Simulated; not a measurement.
# V_C (site 1) (0) in a 108-atom cell of SiC (P6_3mc), part 2 of 2

One charge state (0) of a vacancy in SiC (P6_3mc), run in a cell of 108 host atoms with 1 C taken out.

Plane-wave PAW DFT, r2SCAN; relaxation and single points of a defect supercell.

So far: Starting point; Relaxation, r2SCAN.

### 3. Single point on the relaxed structure

Level of this step: plane-wave PAW DFT, r2SCAN; single point of a neutral defect supercell on the structure relaxed with r2SCAN; PAW set soft_1.

Defect states can disperse in a cell of this size, so the energy is taken again at a 2×2×2 shifted mesh, on the relaxed structure. This run also reports how far each state near the gap is spread.

The sampling is now a 2×2×2 shifted mesh.

The input, q0.point/input.yaml:

```yaml
crystal:
  checkpoint: "../q0.relax.run"
  host: checkpoint
basis:
  ecutwfc: 500
  xc_grid: 2
hamiltonian:
  xc: r2scan
  pseudopotentials: { kind: paw, paw: { folder: soft_1 } }
kpoints:
  mp_grid: { grid: [2, 2, 2], shift: [0.5, 0.5, 0.5] }
scf:
  occupations: { method: fermi_dirac, width: 0.01 }
  max_iter: 80
output:
  forces: true
  eigenvalues: true
  charged_corrections:
    epsilon: [7.09, 7.09, 7.35]
    static_epsilon: [10.43, 10.43, 10.95]
    defect_position: [0.555556, 0.444444, 0.541528]
  eigenstates: { localisation: true }
  populations: true
  band_densities: [{ bands: [v1, v1] }, { bands: [c1, c1] }]
  write_density: true
  write_potential: true
  volumetric_format: npy
checkpoint:
  read: "../q0.relax.run"
  write: "../q0.point.run"
  compress: false
  write_wavefunctions: false
  write_every: 100000
```

The run is started by

```
$ dft run input.yaml --threads 4 --pin off --max-ram 15073MiB --backend cpu --events-out ev --progress --plain --runs-dir out
```

Numbers of over 12 decimals in the logs are rounded to 6 here.

The program printed:

```text
[...]
crystal.checkpoint: the structure is that of <dir>, a `relax` run, at its step 8: its result, under r2scan at a charge of 0 e; 107 atoms read, 0 with a starting moment; crystal.structure_sha256 for this input is
[...]
Crystal: 107 atoms, lattice volume = 1167.076 Å³
Basis set: ecut = 500 eV, 29623 PW (Γ), exchange–correlation on 144×144×240 points (8 copies of the dense FFT grid, shifted against one another)
Bands: 321, of which v1, the nominal top of the filled ones, is band 214 counted from 1 (213 counted from 0)
Symmetry: 1 space group operations
[...]
k-points: 4 of 8 (time reversal used)
[...]
Stability of the state it starts from, as read at its close in the unpolarized treatment: not read negative (Ritz values of 1 − χ₀K, real part plus size of imaginary part, from 0.97 to 1.5, by its mixing steps under no symmetry)
[...]
SCF iter   7: F=-47873.734271 eV  HF=-47873.734271 eV  |F-HF|=7.57e-10  |Δ(HF+E_count)|=   4.71e-8  Δρ=9.10e-7  dr2=1.12e-8  dr2_τ=7.56e-10  ethr=2.34e-11  ⟨swp⟩=14.8  Hψ=8918  notcnv=0
SCF 1 converged in 7 iterations: F = -47873.734271 eV  dr2 = 1.12e-8
[...]
SCF converged after 7 iterations
Free energy (F): -47873.734271 eV
[...]
Internal energy: -47873.734271 eV  (E = F + TS)
E sigma→0 (E₀):  -47873.734271 eV
Fermi energy:    10.587435 eV
[...]
--- Forces (eV/Å), atoms counted from 1 ---
  atom   1  Si     0.03999150    -0.01764753     0.04613156
  atom   2  Si    -0.01006704     0.01484611    -0.00329777
  [... 20 atoms left out ...]
  atom  23  C      0.00555351    -0.02871652    -0.05432184
  [... 21 atoms left out ...]
  atom  45  C      0.00109668    -0.00388070    -0.00991682
  [... 1 atom left out ...]
  atom  47  C     -0.02404257    -0.05553438    -0.00560720
  [... 3 atoms left out ...]
  atom  51  Si    -0.17264650     0.00116011     0.15071148
  [... 1 atom left out ...]
  atom  53  Si    -0.06297399     0.12747593    -0.10267393
  [... 16 atoms left out ...]
  atom  70  C     -0.01937872     0.02238563    -0.03031145
  [... 17 atoms left out ...]
  atom  88  Si     0.05324715     0.08496585    -0.19040427
  [... 5 atoms left out ...]
  atom  94  C      0.03729948    -0.02295151     0.01133199
  [... 5 atoms left out ...]
  atom 100  Si    -0.12949021    -0.07748492    -0.09674812
  [... 2 atoms left out ...]
  atom 103  C      0.04592230     0.03236501    -0.00907622
  [... 4 atoms left out ...]
  max |Σ_I F_I| component: 6.12e-2 eV/Å
--- Band table (eV) ---
[...]
[... further k-points left out ...]
--- Löwdin populations: 107 sites ---
  site symbol       q [e]
     0     Si      2.9620
     1     Si      2.9575
  [... 20 atoms left out ...]
    22      C      4.8995
  [... 21 atoms left out ...]
    44      C      4.8989
  [... 1 atom left out ...]
    46      C      4.9366
  [... 3 atoms left out ...]
    50     Si      3.2919
  [... 1 atom left out ...]
    52     Si      3.2876
  [... 16 atoms left out ...]
    69      C      4.9399
  [... 17 atoms left out ...]
    87     Si      3.2732
  [... 5 atoms left out ...]
    93      C      4.8997
  [... 5 atoms left out ...]
    99     Si      3.2874
  [... 2 atoms left out ...]
   102      C      4.9096
  [... 4 atoms left out ...]
  spilling = 0.010021 (of n_electrons = 428.000000)
--- Band densities, each state counted as filled ---
  window                                       electrons  max residual (eV)  cut levels
  bands: [v1, v1]                               2.000000             2.3e-9           0
  bands: [c1, c1]                               2.000000             3.3e-4           0
```

Wall time 2.9 min (4 threads of Arm Neoverse V2, shared host); peak memory 8.3 GiB; 11 min of CPU time.

Under r2SCAN at a 2×2×2 shifted mesh the largest force component on this structure is 0.19 eV/Å, so it isn't at rest in these settings.

States next to the filling edge at the first k-point, on the run's own zero (eigenstates.tsv). The participation number counts the atoms that a state is spread over, of 107; bands count from 0.

```tsv
spin	band	energy (eV)	occupation	participation	largest share on	share
both	208	8.094	2.00	70.3	C103	0.03
both	209	8.225	2.00	72.5	C8	0.03
both	210	8.266	2.00	71.7	C24	0.03
both	211	8.334	2.00	71.0	C78	0.03
both	212	8.445	2.00	77.1	C34	0.02
both	213	9.730	2.00	12.7	Si53	0.16
both	214	11.088	0.00	12.1	Si88	0.19
both	215	11.373	0.00	16.7	Si51	0.15
both	216	11.639	0.00	90.2	Si40	0.02
both	217	11.737	0.00	92.9	Si51	0.03
both	218	11.888	0.00	87.0	Si88	0.03
```

Under r2SCAN at the first k-point of a 2×2×2 shifted mesh, the highest filled state is spread over 13 of 107 atoms, and the lowest empty one, 1.36 eV above it, is spread over 12 of 107 atoms.

Valence electrons by atom (Löwdin), nearest atoms first, with the excess over far atoms of the same element, which can also hold differences between inequivalent host sites (the log counts sites from 0):

```tsv
atom	distance from the centre (Å)	electrons	excess
Si100	1.85	3.287	0.315
Si51	1.87	3.292	0.319
Si88	1.91	3.273	0.301
Si53	1.93	3.288	0.315
C45	2.98	4.899	-0.049
C103	3.01	4.910	-0.038
C94	3.03	4.900	-0.048
C23	3.06	4.900	-0.048
```

Smooth density of the highest filled band in the ac plane at fractional y = 0.444, through the centre, with atoms of Si and C within 0.45 Å of it.

Ten steps, logarithmic in the rise over the least value, from '_' (0.00 × 1e-2 Å⁻³) to '@' (4.97 × 1e-2 Å⁻³), each cell a mean:
```
____________________________________________________
____________________________________________________
____________________________________________________
____________________________________________________
____________..::::::..____........____::--::....____
__________..::----::....----====--::..::----::::____
__________..::::....==++++++++++++++==--....::..____
..........____..::==++++====++++==++++==--..______..
__..______........::::--**%%@@%%##++::..::......____
__....____--==--..__..==##@@@@@@%%**--....::----::..
::::--::::==++++::::======++++++==------::--++++--::
--==========--::::==**##%%##****######++--::--==----
::----::::..____..--++##%%%%%%%%%%##**==..__........
__..__________..::::::--==++++++==--::::::..________
________________..--====--......::======::__________
..............::::..::--==--..::----::..::::........
......::::::..::--::____..........____..----....::::
......::--==--..__________________________..::----::
________::==++--..________________________::====--..
......::--==::______________..______________..----::
......::::::..______________________________....::::
__..________________________________________________
__..________________________________________________
____________________________________________________
```
Columns run along a (9.4 Å), rows up along c (15.3 Å). Atoms in or near the plane, at fractional coordinates: Si at (0.22, 0.33), Si at (0.23, 0.67), C at (0.22, 0.21), C at (0.23, 0.54), Si at (0.55, 0.33), Si at (0.57, 0.66), C at (0.55, 0.21), Si at (0.89, 0.33), Si at (0.89, 0.67), C at (0.89, 0.21), C at (0.88, 0.54).

Smooth density of the lowest empty band in the ac plane at fractional y = 0.444, through the centre, with atoms of Si and C within 0.45 Å of it.

Ten steps, logarithmic in the rise over the least value, from '0' (0.00 × 1e-2 Å⁻³) to '9' (9.64 × 1e-2 Å⁻³), each cell a mean:
```
00000000000000000000000000
00000000000000000000000000
00000000000000000000000000
00000000000000000000000000
00000000000000000000000000
00000111000111111100011110
00000111001222222210012211
00000000001122223210001100
22211012123456577753212101
44443234345676678875345334
77777778557886368987478777
78777778569997368997478777
67653344258987457886235324
33320111124554224543111101
00001110001111001111000110
11111001002343123321010011
11111001101232112210110001
00001110000000000000001110
00001232000001110000012210
00000000000011111100000110
00000000000000000000000000
00000000000000000000000000
00000000000000000000000000
00000000000000000000000000
```
Columns run along a (9.4 Å), rows up along c (15.3 Å). Atoms in or near the plane, at fractional coordinates: Si at (0.22, 0.33), Si at (0.23, 0.67), C at (0.22, 0.21), C at (0.23, 0.54), Si at (0.55, 0.33), Si at (0.57, 0.66), C at (0.55, 0.21), Si at (0.89, 0.33), Si at (0.89, 0.67), C at (0.89, 0.21), C at (0.88, 0.54).

Electrostatic potential energy in the ac plane at fractional y = 0.444, through the centre, with atoms of Si and C within 0.45 Å of it. With pseudopotentials it is smooth inside the atoms' cores, unlike the true potential.

Values in eV, 13 rows by 16 columns, each cell a mean:
```
  7   6  10  11  11   8   6   9  11  11   9   6   7  11  11  10
  6   6  10  12  12   8   5   9  12  12  10   5   7  11  12  11
  6   5   9  11  10   7   5   8  11  11   9   5   7  10  11  10
 10  10   4  -6  -3   8  10   8  -2  -3   7  10   9  -1  -7   2
  9   9  -8 -14 -17   4  10   1 -19 -19  -4  10   6 -16 -13 -12
 10  10   4 -15 -10   9  11  10  10   9  10  11  10  -9 -16   3
  3   3   6  -4  -1   7   5   8  12  12   8   4   7   0  -5   6
 10  10   9   5   7  10  10  10   6   6  10  10  10   8   5   9
  8   8 -12 -16 -19   4   9  -2 -19 -18  -4   9   5 -19 -15 -14
 11  11   4 -13  -4   9  11   8  -8 -10   7  11  10  -2 -13   2
  3   3   0 -18  -9   5   2   4 -14 -15   3   2   4  -7 -18  -2
  8   8  11  12  12   9   7  10  12  12  10   7   9  12  12  11
  5   4  10  12  11   6   3   8  11  12   8   3   6  11  12  10
```
Columns run along a (9.4 Å; values clipped at the 3rd and 97th percentile), rows up along c (15.3 Å). Atoms in or near the plane, at fractional coordinates: Si at (0.22, 0.33), Si at (0.23, 0.67), C at (0.22, 0.21), C at (0.23, 0.54), Si at (0.55, 0.33), Si at (0.57, 0.66), C at (0.55, 0.21), Si at (0.89, 0.33), Si at (0.89, 0.67), C at (0.89, 0.21), C at (0.88, 0.54).

From the caveats of place-levels on the r2SCAN run of this state at a 2×2×2 shifted mesh, each cut to its opening words:

- charge 0: its sublattices stand up to 0.0462 Å off the host's, which by the two runs' forces adds about -0.01 eV to its energy against the host's, and moves the band [...]

### 4. Outcome

```yaml
charge: 0
total_moment: none, the run has no spin polarisation
energy_gained_in_the_first_finished_relaxation_of_this_state_as_set_up: 3.48 eV, from the randomly displaced start
largest_displacement_from_the_ideal_sites: 0.25 Å
atoms_nearest_to_the_centre: Si 1.85, Si 1.87, Si 1.91, Si 1.93, C 2.98, C 3.01, C 3.03, C 3.06 Å
highest_filled_state_at_the_first_k_point: spread over 13 of 107 atoms
lowest_empty_state_at_the_first_k_point: 1.36 eV above it, spread over 12 of 107 atoms
```

In words: At charge 0 the cell relaxes by 3.48 eV from its start (a figure that depends in part on that start) in its first finished relaxation; after the last one (r2SCAN) atoms stand up to 0.25 Å from the ideal sites; at the first k-point the highest filled state is spread over 13 of 107 atoms and the lowest empty one lies 1.36 eV above it. place-levels (r2SCAN) holds charge 0 at 0 μB, and puts (+1/0) at 1.44 eV and (0/−1) at 2.25 eV above the valence top, with a gap of 2.37 eV. The energy fell by 3.476 eV from the randomly displaced start; against the sites as typed, Si51 ends farthest off, by 0.25 Å, once the mean shift is taken out. Limits: r2SCAN makes the gap too small and tends to spread out bound carriers; force components of up to 0.19 eV/Å remain in a run at the final settings.

[Logs are printed without paths, hosts, clocks, repeated set-up lines and the standing remarks that a program may print on its own settings, such as how far it seeks lower states.]

[Hosts, paths, dates, database ids (printed as entryN), source tags and the programs' standing remarks are cut or masked in the printed files.]

[A defect's name tells the site on which it was built; relaxed atoms can leave that site.]

[For some hosts the program warned that the k-mesh of the response run may be too coarse for force constants and the static dielectric constant; such warnings are not shown here.]
